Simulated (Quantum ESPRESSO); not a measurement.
# Band extrema and thermoelectric coefficients of SrZrO3, part 4 of 7

How do electrons and holes move in SrZrO3? Find the band edges, their curvature and the transport coefficients against doping.

Quantum ESPRESSO 7.5; DFT PBEsol, scalar-relativistic, plane waves, GBRV ultrasoft pseudopotentials.

So far, gap on the ground-state mesh (eV): step 2 (a first look on a coarse mesh) 3.23; step 3 (relaxing the structure) 3.26. The relaxed cell has a = 5.740, c = 4.169 Å (conventional setting).

### 5. Band mesh and path

A mesh of 8×8×10 points at fixed density shows where the extrema lie and feeds the interpolation.

Contents of nscf.in:

```
 &control
  verbosity = 'high'
    calculation='nscf',
    prefix='x',
    outdir='./tmp',
    pseudo_dir='./pseudo',
 /
 &system
  nbnd = 56
    ibrav=0,
    nat=10,
    ntyp=3,
    ecutwfc=45.0,
    ecutrho=270.0,
    occupations='fixed',
 /
 &electrons
  diago_full_acc = .true.
  diago_thr_init = 1.0d-9
    conv_thr=1.0d-12,
    mixing_beta=0.7,
    electron_maxstep=100,
 /
ATOMIC_SPECIES
 Sr     87.6200  Sr.upf
 Zr     91.2240  Zr.upf
 O      15.9990  O.upf
CELL_PARAMETERS angstrom
     5.740226570    0.000000000    0.000000000
     0.000000000    5.740226570    0.000000000
     0.000000000    0.000000000    4.168854279
ATOMIC_POSITIONS crystal
 Sr     0.000000000   0.500000000   0.000000000
 Sr     0.500000000   0.000000000   0.000000000
 Zr     0.500000000   0.500000000   0.500000000
 Zr     0.000000000   0.000000000   0.500000000
 O      0.500000000   0.500000000   0.000000000
 O      0.000000000   0.000000000   0.000000000
 O      0.808613053   0.691386947   0.500000000
 O      0.191386947   0.308613053   0.500000000
 O      0.308613053   0.808613053   0.500000000
 O      0.691386947   0.191386947   0.500000000
K_POINTS automatic
 8 8 10 0 0 0
```

Command:

```
$ OMP_NUM_THREADS=1 mpirun -n 4 pw.x -nk 4 -in nscf.in > nscf.out
```

What it wrote:

```text
[banner, memory and clock lines left out]
Program PWSCF v.7.5

     Atomic positions and unit cell read from directory:
     ./tmp/x.save/

     Message from routine setup:
     using ibrav=0 with symmetry is DISCOURAGED, use correct ibrav instead

     G-vector sticks info

     bravais-lattice index     =            0
     lattice parameter (alat)  =      10.8475  a.u.
     unit-cell volume          =     926.9822 (a.u.)^3
     number of atoms/cell      =           10
     number of atomic types    =            3
     number of electrons       =        80.00
     number of Kohn-Sham states=           56
     kinetic-energy cutoff     =      45.0000  Ry
     charge density cutoff     =     270.0000  Ry
     Exchange-correlation= SLA  PW   PSX  PSC
                           (   1   4  10   8   0   0   0)

     celldm(1)=  10.847456  celldm(2)=   0.000000  celldm(3)=   0.000000
     celldm(4)=   0.000000  celldm(5)=   0.000000  celldm(6)=   0.000000

     crystal axes: (cart. coord. in units of alat)
               a(1) = (   1.000000   0.000000   0.000000 )
               a(2) = (   0.000000   1.000000   0.000000 )
               a(3) = (   0.000000   0.000000   0.726253 )

     reciprocal axes: (cart. coord. in units 2 pi/alat)
               b(1) = (  1.000000  0.000000  0.000000 )
               b(2) = (  0.000000  1.000000  0.000000 )
               b(3) = (  0.000000  0.000000  1.376931 )

     PseudoPot. # 1 for Sr read from file:
     ./pseudo/Sr.upf
     Pseudo is Ultrasoft + core correction, Zval = 10.0
     Using radial grid of  883 points,  6 beta functions with:
                l(1) =   0
                l(2) =   0
                l(3) =   1
                l(4) =   1
                l(5) =   2
                l(6) =   2
     Q(r) pseudized with  6 coefficients,  rinner =    1.400   1.400   1.400
                                                       1.400   1.400

     PseudoPot. # 2 for Zr read from file:
     ./pseudo/Zr.upf
     Pseudo is Ultrasoft + core correction, Zval = 12.0
     Using radial grid of  887 points,  6 beta functions with:
                l(1) =   0
                l(2) =   0
                l(3) =   1
                l(4) =   1
                l(5) =   2
                l(6) =   2
     Q(r) pseudized with  6 coefficients,  rinner =    1.200   1.200   1.200
                                                       1.200   1.200

     PseudoPot. # 3 for O  read from file:
     ./pseudo/O.upf
     Pseudo is Ultrasoft + core correction, Zval =  6.0
     Using radial grid of  737 points,  5 beta functions with:
                l(1) =   0
                l(2) =   0
                l(3) =   1
                l(4) =   1
                l(5) =   2
     Q(r) pseudized with  8 coefficients,  rinner =    0.900   0.900   0.900
                                                       0.900   0.900

     atomic species   valence    mass     pseudopotential
     Sr               10.00    87.62000     Sr( 1.00)
     Zr               12.00    91.22400     Zr( 1.00)
     O                 6.00    15.99900     O ( 1.00)

     16 Sym. Ops., with inversion, found ( 8 have fractional translation)

   Cartesian axes

     site n.     atom                  positions (alat units)
         1        Sr     tau(   1) = (   0.0000000   0.5000000   0.0000000  )
         2        Sr     tau(   2) = (   0.5000000   0.0000000   0.0000000  )
         3        Zr     tau(   3) = (   0.5000000   0.5000000   0.3631263  )
         4        Zr     tau(   4) = (   0.0000000   0.0000000   0.3631263  )
         5        O      tau(   5) = (   0.5000000   0.5000000   0.0000000  )
         6        O      tau(   6) = (   0.0000000   0.0000000   0.0000000  )
         7        O      tau(   7) = (   0.8086131   0.6913869   0.3631263  )
         8        O      tau(   8) = (   0.1913869   0.3086131   0.3631263  )
         9        O      tau(   9) = (   0.3086131   0.8086131   0.3631263  )
        10        O      tau(  10) = (   0.6913869   0.1913869   0.3631263  )

   Crystallographic axes

     site n.     atom                  positions (cryst. coord.)
         1        Sr     tau(   1) = (  0.0000000  0.5000000  0.0000000  )
         2        Sr     tau(   2) = (  0.5000000  0.0000000  0.0000000  )
         3        Zr     tau(   3) = (  0.5000000  0.5000000  0.5000000  )
         4        Zr     tau(   4) = (  0.0000000  0.0000000  0.5000000  )
         5        O      tau(   5) = (  0.5000000  0.5000000  0.0000000  )
         6        O      tau(   6) = (  0.0000000  0.0000000  0.0000000  )
         7        O      tau(   7) = (  0.8086131  0.6913869  0.5000000  )
         8        O      tau(   8) = (  0.1913869  0.3086131  0.5000000  )
         9        O      tau(   9) = (  0.3086131  0.8086131  0.5000000  )
        10        O      tau(  10) = (  0.6913869  0.1913869  0.5000000  )

     number of k points=    90
                       cart. coord. in units 2pi/alat
        k(    1) = (   0.0000000   0.0000000   0.0000000), wk =   0.0031250
        k(    2) = (   0.0000000   0.0000000   0.1376931), wk =   0.0062500
        k(    3) = (   0.0000000   0.0000000   0.2753863), wk =   0.0062500
        k(    4) = (   0.0000000   0.0000000   0.4130794), wk =   0.0062500
        k(    5) = (   0.0000000   0.0000000   0.5507726), wk =   0.0062500
        k(    6) = (   0.0000000   0.0000000  -0.6884657), wk =   0.0031250
        [...]

                       cryst. coord.
        k(    1) = (   0.0000000   0.0000000   0.0000000), wk =   0.0031250
        k(    2) = (   0.0000000   0.0000000   0.1000000), wk =   0.0062500
        k(    3) = (   0.0000000   0.0000000   0.2000000), wk =   0.0062500
        k(    4) = (   0.0000000   0.0000000   0.3000000), wk =   0.0062500
        k(    5) = (   0.0000000   0.0000000   0.4000000), wk =   0.0062500
        k(    6) = (   0.0000000   0.0000000  -0.5000000), wk =   0.0031250
        [...]

     Dense  grid:    69441 G-vectors     FFT dimensions: (  60,  60,  45)

     Smooth grid:    37805 G-vectors     FFT dimensions: (  48,  48,  36)

     Dynamical RAM for                 wfc:       4.04 MB

     Dynamical RAM for     wfc (w. buffer):       4.04 MB

     Dynamical RAM for           str. fact:       3.18 MB

     Dynamical RAM for           local pot:       0.00 MB

     Dynamical RAM for          nlocal pot:      10.81 MB

     Dynamical RAM for                qrad:       3.96 MB

     Dynamical RAM for          rho,v,vnew:       6.89 MB

     Dynamical RAM for           G-vectors:       4.26 MB

     Dynamical RAM for          h,s,v(r/c):       0.57 MB

     Dynamical RAM for          <psi|beta>:       0.13 MB

     Dynamical RAM for                 psi:       8.07 MB

     Dynamical RAM for                hpsi:       8.07 MB

     Dynamical RAM for                spsi:       8.07 MB

     Dynamical RAM for      wfcinit/wfcrot:       8.15 MB

     Dynamical RAM for           addusdens:      51.65 MB

     Check: negative core charge=   -0.000003

     The potential is recalculated from file :
     ./tmp/x.save/charge-density

     negative rho (up, down):  2.643E-01 0.000E+00
     Starting wfcs are   76 randomized atomic wfcs

     Band Structure Calculation
     Davidson diagonalization with overlap

     Computing kpt #:     1  of    23 on this pool

     Computing kpt #:     2  of    23 on this pool

     Computing kpt #:     3  of    23 on this pool

     Computing kpt #:     4  of    23 on this pool

     Computing kpt #:     5  of    23 on this pool

     Computing kpt #:     6  of    23 on this pool

     Computing kpt #:     7  of    23 on this pool

     Computing kpt #:     8  of    23 on this pool

     Computing kpt #:     9  of    23 on this pool

     Computing kpt #:    10  of    23 on this pool

     Computing kpt #:    11  of    23 on this pool

     Computing kpt #:    12  of    23 on this pool

     Computing kpt #:    13  of    23 on this pool

     Computing kpt #:    14  of    23 on this pool

     Computing kpt #:    15  of    23 on this pool

     Computing kpt #:    16  of    23 on this pool

     Computing kpt #:    17  of    23 on this pool

     Computing kpt #:    18  of    23 on this pool

     Computing kpt #:    19  of    23 on this pool

     Computing kpt #:    20  of    23 on this pool

     Computing kpt #:    21  of    23 on this pool

     Computing kpt #:    22  of    23 on this pool

     Computing kpt #:    23  of    23 on this pool

     ethr =  1.00E-09,  avg # of iterations = 35.6

     End of band structure calculation

          k = 0.0000 0.0000 0.0000 (  4789 PWs)   bands (ev):

   -37.4743 -37.4651 -23.2526 -23.2285 -15.9661 -15.9661 -15.7257 -15.7075
   -15.6823 -15.6823  -7.1362  -6.9146  -6.7721  -6.7119  -6.2845  -6.2845
    -5.3929  -5.3929  -5.2562  -5.2000  -4.5915  -4.5915   5.2367   5.5411
     5.8541   6.7827   6.7827   7.5383   7.5383   7.6251   7.9241   7.9241
     8.4514   8.4760   8.5175   8.5175   8.5794   8.9938   9.1186   9.1186
    12.5171  12.5171  13.1438  14.1248  14.3491  14.9687  14.9687  15.2818
    16.0354  16.3452  17.2407  17.6346  17.8787  18.1933  18.1933  18.2980

          k = 0.0000 0.0000 0.1377 (  4737 PWs)   bands (ev):

   -37.4740 -37.4648 -23.2516 -23.2275 -15.9649 -15.9649 -15.7525 -15.7347
   -15.6815 -15.6815  -7.1489  -6.8135  -6.7595  -6.7381  -6.2518  -6.2518
    -5.3927  -5.3927  -5.1646  -5.1586  -4.6419  -4.6419   5.3016   5.5440
     5.8597   6.6547   6.6547   7.4759   7.5667   7.5667   8.0478   8.0478
     8.1439   8.3698   8.4186   8.4186   8.5659   8.7386   9.1017   9.1017
    12.7489  12.7489  13.1691  14.2981  14.4535  15.0632  15.0632  15.3109
    16.1325  16.3433  17.5660  17.6477  17.7834  17.9627  17.9627  18.6095

          k = 0.0000 0.0000 0.2754 (  4741 PWs)   bands (ev):

   -37.4731 -37.4640 -23.2490 -23.2248 -15.9619 -15.9619 -15.8209 -15.8044
   -15.6794 -15.6794  -7.2655  -6.8734  -6.5421  -6.5298  -6.1554  -6.1554
[...]
k = 0.0000 0.0000 0.4131 (  4709 PWs)   bands (ev):

[...]
16.0721  16.8174  16.8875  16.8875  17.2469  17.7579  18.5478  18.5478

     [... levels at further points cut ...]
          k =-0.5000-0.5000-0.6885 (  4712 PWs)   bands (ev):

   -37.4664 -37.4664 -23.2289 -23.2289 -15.9905 -15.9905 -15.9718 -15.9718
   -15.6649 -15.6649  -6.7648  -6.7648  -6.5535  -6.5535  -6.2961  -6.2961
    -5.2662  -5.2662  -4.8612  -4.8612  -4.3233  -4.3233   5.2404   5.2404
     5.4363   5.4363   5.5185   5.5185   6.8679   6.8679   7.4077   7.4077
     7.9845   7.9845   8.1301   8.1301   8.6109   8.6109   9.0456   9.0456
    14.7423  14.7423  15.1329  15.1329  15.8314  15.8314  16.5181  16.5181
    17.0511  17.0511  18.6929  18.6929  18.6999  18.6999  18.8989  18.8989

     highest occupied, lowest unoccupied level (ev):     9.2583   12.5171

     XML data file, pseudopotentials, collected wavefunctions
```

It took 93 s on 4 MPI ranks of Arm Neoverse V1, shared host; peak memory 0.11 GiB; 6.2 min of CPU time.

This step gave:

```yaml
gap_on_the_band_mesh: 3.259 eV
```

(Part 4 of 7 ends here.)

[Launcher and loader lines and one remark on files are left out of these logs.]

[Logs are printed without paths, hosts, clocks, repeated set-up lines and the standing remarks that a program may print on its own settings, such as how far it seeks lower states.]

[Hosts, paths, dates, database ids (printed as entryN), source tags and the programs' standing remarks are cut or masked in the printed files.]
